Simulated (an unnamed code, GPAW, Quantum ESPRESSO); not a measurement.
# The valence band of TaC as photoemission sees it, part 4 of 7

Aim: the valence spectrum of TaC from He I to hard X-rays, and which orbitals make each feature.

unnamed code, Quantum ESPRESSO 7.5 and GPAW 26.7.0; DFT, PBE, plane-wave PAW, default files, scalar-relativistic (the session's first sound run).

So far. Step 2 (The base run): At this lattice the functional leaves a pressure of 6.8 GPa, which widens the bands against the functional's own equilibrium. At the Fermi level the DOS is 0.62 states/eV a cell, and on the broadened curves Ta 5d holds 70 % of the total there. Step 5 (The same cell in Quantum ESPRESSO): The run ends at a pressure of 5.12 GPa.

The database entry behind the starting cell differs from later determinations by our own check (0.1 to 0.3 % short, probably kX units), so it need not match the best structure at ambient conditions.

## (6) Quantum ESPRESSO: denser mesh

Level of this step: DFT, PBE, plane waves, ultrasoft GBRV pseudopotentials, scalar-relativistic (Quantum ESPRESSO).

The levels for the density of states are solved on the fixed potential, without another SCF cycle.

nscf.in reads:

```
&control
  calculation = 'nscf'
  prefix = 'pes'
  outdir = './tmp'
  pseudo_dir = './pp'
  verbosity = 'high'
/
&system
  ibrav = 0
  nat = 2
  ntyp = 2
  ecutwfc = 40.0
  ecutrho = 200.0
  occupations = 'smearing'
  nbnd = 17
  smearing = 'fd'
  degauss = 0.00367
/
&electrons
  conv_thr = 2e-09
  mixing_beta = 0.5
  electron_maxstep = 120
  diago_full_acc = .true.
/
ATOMIC_SPECIES
Ta 180.9479 ta_pbe_v1.uspp.F.UPF
C 12.0110 c_pbe_v1.2.uspp.F.UPF
CELL_PARAMETERS angstrom
 0.000000000 2.223000000 2.223000000
 2.223000000 0.000000000 2.223000000
 2.223000000 2.223000000 0.000000000
ATOMIC_POSITIONS crystal
Ta 0.000000000 0.000000000 0.000000000
C 0.500000000 0.500000000 0.500000000
K_POINTS automatic
22 22 22 0 0 0
```

On the command line:

```bash
$ OMP_NUM_THREADS=1 mpirun -n 2 pw.x -nk 2 -in nscf.in > nscf.out
```

The log of the run:

```text
[banner, memory and clock lines left out]
Program PWSCF v.7.5 starts

          URL

     Atomic positions and unit cell read from directory:
     ./tmp/pes.save/

     Message from routine setup:
     using ibrav=0 with symmetry is DISCOURAGED, use correct ibrav instead

     G-vector sticks info

     bravais-lattice index     =            0
     lattice parameter (alat)  =       5.9409  a.u.
     unit-cell volume          =     148.2672 (a.u.)^3
     number of atoms/cell      =            2
     number of atomic types    =            2
     number of electrons       =        17.00
     number of Kohn-Sham states=           17
     kinetic-energy cutoff     =      40.0000  Ry
     charge density cutoff     =     200.0000  Ry
     Exchange-correlation= SLA  PW   PBE  PBE
                           (   1   4   3   4   0   0   0)

     celldm(1)=   5.940915  celldm(2)=   0.000000  celldm(3)=   0.000000
     celldm(4)=   0.000000  celldm(5)=   0.000000  celldm(6)=   0.000000

     crystal axes: (cart. coord. in units of alat)
               a(1) = (   0.000000   0.707107   0.707107 )
               a(2) = (   0.707107   0.000000   0.707107 )
               a(3) = (   0.707107   0.707107   0.000000 )

     reciprocal axes: (cart. coord. in units 2 pi/alat)
               b(1) = ( -0.707107  0.707107  0.707107 )
               b(2) = (  0.707107 -0.707107  0.707107 )
               b(3) = (  0.707107  0.707107 -0.707107 )

     PseudoPot. # 1 for Ta read from file:
     ./pp/ta_pbe_v1.uspp.F.UPF
     Pseudo is Ultrasoft + core correction, Zval = 13.0
     Generated by new atomic code, or converted to UPF format
     Using radial grid of  921 points,  7 beta functions with:
                l(1) =   0
                l(2) =   0
                l(3) =   1
                l(4) =   1
                l(5) =   2
                l(6) =   2
                l(7) =   3
     Q(r) pseudized with  6 coefficients,  rinner =    1.300   1.300   1.300
                                                       1.300   1.300   1.300
                                                       1.300

     PseudoPot. # 2 for C  read from file:
     ./pp/c_pbe_v1.2.uspp.F.UPF
     Pseudo is Ultrasoft + core correction, Zval =  4.0
     Generated by new atomic code, or converted to UPF format
     Using radial grid of  721 points,  4 beta functions with:
                l(1) =   0
                l(2) =   0
                l(3) =   1
                l(4) =   1
     Q(r) pseudized with  8 coefficients,  rinner =    1.100   1.100   1.100

     atomic species   valence    mass     pseudopotential
     Ta               13.00   180.94790     Ta( 1.00)
     C                 4.00    12.01100     C ( 1.00)

     48 Sym. Ops., with inversion, found

                                    s                        frac. trans.

      isym =  1     identity

 cryst.   s( 1) = (     1          0          0      )
                  (     0          1          0      )
                  (     0          0          1      )

 cart.    s( 1) = (  1.0000000 -0.0000000  0.0000000 )
                  ( -0.0000000  1.0000000  0.0000000 )
                  ( -0.0000000  0.0000000  1.0000000 )

      isym =  2     180 deg rotation - cart. axis [0,0,1]

 cryst.   s( 2) = (     0          1         -1      )
                  (     1          0         -1      )
                  (     0          0         -1      )

 cart.    s( 2) = ( -1.0000000  0.0000000  0.0000000 )
                  (  0.0000000 -1.0000000  0.0000000 )
                  (  0.0000000 -0.0000000  1.0000000 )

      isym =  3     180 deg rotation - cart. axis [0,1,0]

 cryst.   s( 3) = (     0         -1          1      )
                  (     0         -1          0      )
                  (     1         -1          0      )

 cart.    s( 3) = ( -1.0000000 -0.0000000 -0.0000000 )
                  (  0.0000000  1.0000000 -0.0000000 )
                  (  0.0000000  0.0000000 -1.0000000 )

      isym =  4     180 deg rotation - cart. axis [1,0,0]

 cryst.   s( 4) = (    -1          0          0      )
                  (    -1          0          1      )
                  (    -1          1          0      )

 cart.    s( 4) = (  1.0000000  0.0000000 -0.0000000 )
                  ( -0.0000000 -1.0000000 -0.0000000 )
                  ( -0.0000000 -0.0000000 -1.0000000 )

      isym =  5     180 deg rotation - cart. axis [1,1,0]

 cryst.   s( 5) = (    -1          0          1      )
[...]
cart.    s( 5) = ( -0.0000000  1.0000000 -0.0000000 )
[...]
isym =  6     180 deg rotation - cart. axis [1,-1,0]

 cryst.   s( 6) = (     0         -1          0      )
[...]
cart.    s( 6) = (  0.0000000 -1.0000000 -0.0000000 )
[...]
isym =  7      90 deg rotation - cart. axis [0,0,-1]

 cryst.   s( 7) = (     0          1          0      )
[...]
cart.    s( 7) = (  0.0000000  1.0000000  0.0000000 )
[...]
isym =  8      90 deg rotation - cart. axis [0,0,1]

 cryst.   s( 8) = (     1          0         -1      )
[...]
cart.    s( 8) = ( -0.0000000 -1.0000000  0.0000000 )
[...]
isym =  9     180 deg rotation - cart. axis [1,0,1]

 cryst.   s( 9) = (    -1          1          0      )
[...]
cart.    s( 9) = (  0.0000000  0.0000000  1.0000000 )
[...]
isym = 10     180 deg rotation - cart. axis [-1,0,1]

 cryst.   s(10) = (     0          0         -1      )
[...]
cart.    s(10) = ( -0.0000000  0.0000000 -1.0000000 )
[...]
isym = 11      90 deg rotation - cart. axis [0,1,0]

 cryst.   s(11) = (     0          0          1      )
[...]
cart.    s(11) = ( -0.0000000 -0.0000000  1.0000000 )
[...]
isym = 12      90 deg rotation - cart. axis [0,-1,0]

 cryst.   s(12) = (     1         -1          0      )
[...]
cart.    s(12) = (  0.0000000 -0.0000000 -1.0000000 )
[...]
isym = 13     180 deg rotation - cart. axis [0,1,1]

 cryst.   s(13) = (     1          0          0      )
[...]
cart.    s(13) = ( -1.0000000  0.0000000 -0.0000000 )
[...]
isym = 14     180 deg rotation - cart. axis [0,1,-1]

 cryst.   s(14) = (    -1          0          0      )
[...]
cart.    s(14) = ( -1.0000000 -0.0000000  0.0000000 )
[...]
isym = 15      90 deg rotation - cart. axis [-1,0,0]

 cryst.   s(15) = (     0         -1          1      )
[...]
Computing kpt #:   162  of   164 on this pool

     Computing kpt #:   163  of   164 on this pool

     Computing kpt #:   164  of   164 on this pool

     ethr =  1.18E-11,  avg # of iterations = 19.1

     End of band structure calculation

          k = 0.0000 0.0000 0.0000 (   609 PWs)   bands (ev):

   -48.6322 -14.8703 -14.8703 -14.8703   5.3113  18.8278  18.8278  18.8278
    19.6409  19.6409  19.6409  20.8384  20.8384  26.8090  29.9895  44.1890
    44.1890

     occupation numbers
     1.0000   1.0000   1.0000   1.0000   1.0000   1.0000   1.0000   1.0000
     1.0000   1.0000   1.0000   0.0000   0.0000   0.0000   0.0000   0.0000
     0.0000

          k = 0.0321 0.0321-0.0321 (   621 PWs)   bands (ev):

   -48.6313 -14.8868 -14.8723 -14.8723   5.3702  18.4533  18.7107  18.7107
    19.3698  19.3698  19.8880  21.3427  21.3427  26.9251  30.1400  43.2931
    43.7968

     occupation numbers
     1.0000   1.0000   1.0000   1.0000   1.0000   1.0000   1.0000   1.0000
     1.0000   1.0000   0.9961   0.0000   0.0000   0.0000   0.0000   0.0000
     0.0000

          k = 0.0643 0.0643-0.0643 (   624 PWs)   bands (ev):

   -48.6285 -14.9326 -14.8770 -14.8770   5.5445  17.7576  18.1790  18.1790
    19.3386  19.3386  20.2313  22.2538  22.2538  27.2487  30.5742  41.7527
    42.8286

     occupation numbers
     1.0000   1.0000   1.0000   1.0000   1.0000   1.0000   1.0000   1.0000
     1.0000   1.0000   0.2081   0.0000   0.0000   0.0000   0.0000   0.0000
     0.0000

          k = 0.0964 0.0964-0.0964 (   628 PWs)   bands (ev):

   -48.6240 -15.0043 -14.8844 -14.8844   5.8270  16.9666  17.5057  17.5057
    19.5641  19.5641  20.5160  23.2718  23.2718  27.7132  31.2362  40.1886
    41.5441

     occupation numbers
     1.0000   1.0000   1.0000   1.0000   1.0000   1.0000   1.0000   1.0000
     1.0000   1.0000   0.0009   0.0000   0.0000   0.0000   0.0000   0.0000
     0.0000

          k = 0.1286 0.1286-0.1286 (   628 PWs)   bands (ev):

[...]
40.1028

     occupation numbers
[...]
0.0000

          k = 0.1607 0.1607-0.1607 (   628 PWs)   bands (ev):

[...]
38.6122

     occupation numbers
[...]
0.0000

          k = 0.1928 0.1928-0.1928 (   631 PWs)   bands (ev):

[...]
37.1466

     occupation numbers
[...]
0.0000

          k = 0.2250 0.2250-0.2250 (   613 PWs)   bands (ev):

[...]
35.7655

     occupation numbers
[...]
k = 0.2571 0.2571-0.2571 (   613 PWs)   bands (ev):

[...]
occupation numbers
[...]
k = 0.2893 0.2893-0.2893 (   628 PWs)   bands (ev):

[...]
occupation numbers
[...]
k = 0.3214 0.3214-0.3214 (   625 PWs)   bands (ev):

[...]
occupation numbers
[...]
k =-0.3536-0.3536 0.3536 (   628 PWs)   bands (ev):

[...]
occupation numbers
[...]
k = 0.0643 0.0000-0.0000 (   617 PWs)   bands (ev):

[...]
occupation numbers
[...]
k = 0.0964 0.0321-0.0321 (   622 PWs)   bands (ev):

[...]
occupation numbers
[...]
k = 0.1286 0.0643-0.0643 (   626 PWs)   bands (ev):

[...]
occupation numbers
[...]
k = 0.1607 0.0964-0.0964 (   633 PWs)   bands (ev):

[...]
occupation numbers
[...]
k = 0.1928 0.1286-0.1286 (   630 PWs)   bands (ev):

[...]
k = 0.2250 0.1607-0.1607 (   624 PWs)   bands (ev):

[...]
0.2160   0.0000   0.0000   0.
[... cut ...]
[...]
k =-0.1928-0.5143 0.5143 (   634 PWs)   bands (ev):

[...]
k =-0.1607-0.4821 0.4821 (   633 PWs)   bands (ev):

[...]
k =-0.1286-0.4500 0.4500 (   639 PWs)   bands (ev):

[...]
k =-0.0964-0.4178 0.4178 (   635 PWs)   bands (ev):

[...]
k =-0.0643-0.3857 0.3857 (   638 PWs)   bands (ev):

[...]
k =-0.0321-0.3536 0.3536 (   630 PWs)   bands (ev):

[...]
k =-0.0000-0.3214 0.3214 (   628 PWs)   bands (ev):

[...]
k =-0.1607-0.5464 0.5464 (   641 PWs)   bands (ev):

[...]
k =-0.1286-0.5143 0.5143 (   639 PWs)   bands (ev):

[...]
k =-0.0964-0.4821 0.4821 (   639 PWs)   bands (ev):

[...]
k =-0.0643-0.4500 0.4500 (   640 PWs)   bands (ev):

[...]
k =-0.0321-0.4178 0.4178 (   635 PWs)   bands (ev):

[...]
k =-0.0000-0.3857 0.3857 (   636 PWs)   bands (ev):

[...]
k = 0.4500-0.0000 0.0000 (   636 PWs)   bands (ev):

[...]
k = 0.5464 0.0964-0.0964 (   638 PWs)   bands (ev):

[...]
k =-0.1286-0.5785 0.5785 (   636 PWs)   bands (ev):

[...]
k =-0.0964-0.5464 0.5464 (   637 PWs)   bands (ev):

[...]
k = 0.5143 0.0000-0.0000 (   632 PWs)   bands (ev):

[...]
k = 0.5464 0.0321-0.0321 (   633 PWs)   bands (ev):

[...]
k = 0.5785 0.0643-0.0643 (   638 PWs)   bands (ev):

[...]
k =-0.0964-0.6107 0.6107 (   640 PWs)   bands (ev):

[...]
k =-0.0643-0.5785 0.5785 (   638 PWs)   bands (ev):

[...]
k =-0.0321-0.5464 0.5464 (   632 PWs)   bands (ev):

[...]
k =-0.0000-0.5143 0.5143 (   630 PWs)   bands (ev):

[...]
k = 0.5785 0.0000-0.0000 (   628 PWs)   bands (ev):

[...]
k = 0.6107 0.0321-0.0321 (   636 PWs)   bands (ev):

[...]
k =-0.0643-0.6428 0.6428 (   640 PWs)   bands (ev):

[...]
k =-0.0321-0.6107 0.6107 (   638 PWs)   bands (ev):

[...]
k = 0.0000-0.5785 0.5785 (   640 PWs)   bands (ev):

[...]
occupation numbers
[...]
k = 0.6428-0.0000 0.0000 (   636 PWs)   bands (ev):

[...]
occupation numbers
[...]
k =-0.0321-0.6750 0.6750 (   636 PWs)   bands (ev):

[...]
occupation numbers
[...]
k =-0.0000-0.6428 0.6428 (   638 PWs)   bands (ev):

[...]
occupation numbers
[...]
0.0000

          k =-0.7071 0.0000 0.0000 (   636 PWs)   bands (ev):

[...]
38.2266

     occupation numbers
[...]
0.0000

          k = 0.1286 0.0643 0.0000 (   625 PWs)   bands (ev):

[...]
41.5741

     occupation numbers
     1.0000   1.0000   1.0000   1.0000   1.0000   1.0000   1.0000   1.0000
     1.0000   0.4161   0.0000   0.0000   0.0000   0.0000   0.0000   0.0000
     0.0000

          k = 0.1607 0.0964-0.0321 (   625 PWs)   bands (ev):

   -48.6217 -15.0210 -14.9118 -14.8844   5.9665  16.5195  17.2511  17.4485
    19.0596  20.3772  21.0024  22.4857  24.2549  28.0625  31.5772  39.2593
    40.6444

     occupation numbers
     1.0000   1.0000   1.0000   1.0000   1.0000   1.0000   1.0000   1.0000
     1.0000   0.0139   0.0000   0.0000   0.0000   0.0000   0.0000   0.0000
     0.0000

          k = 0.1928 0.1286-0.0643 (   629 PWs)   bands (ev):

   -48.6162 -15.1057 -14.9265 -14.8911   6.3332  15.7892  16.6417  16.9619
    19.3640  20.6466  21.2611  23.4102  25.2650  28.5790  32.3214  37.8113
    39.5570

     occupation numbers
     1.0000   1.0000   1.0000   1.0000
```

This step gave:

```yaml
fermi_energy: 20.16 eV
```

(Part 4 of 7 ends here.)

[Logs are printed without paths, hosts, clocks, repeated set-up lines and the standing remarks that a program may print on its own settings, such as how far it seeks lower states.]

[Hosts, paths, dates, database ids (printed as entryN), source tags and the programs' standing remarks are cut or masked in the printed files.]

[Maps of the electrostatic potential energy from the unnamed code leave out the sawtooth potential of an applied field or a dipole correction, so their vacuum need not be flat; work functions include it.]

[Peak lists hold at most the 14 tallest peaks of each spectrum; further lines can be left out.]
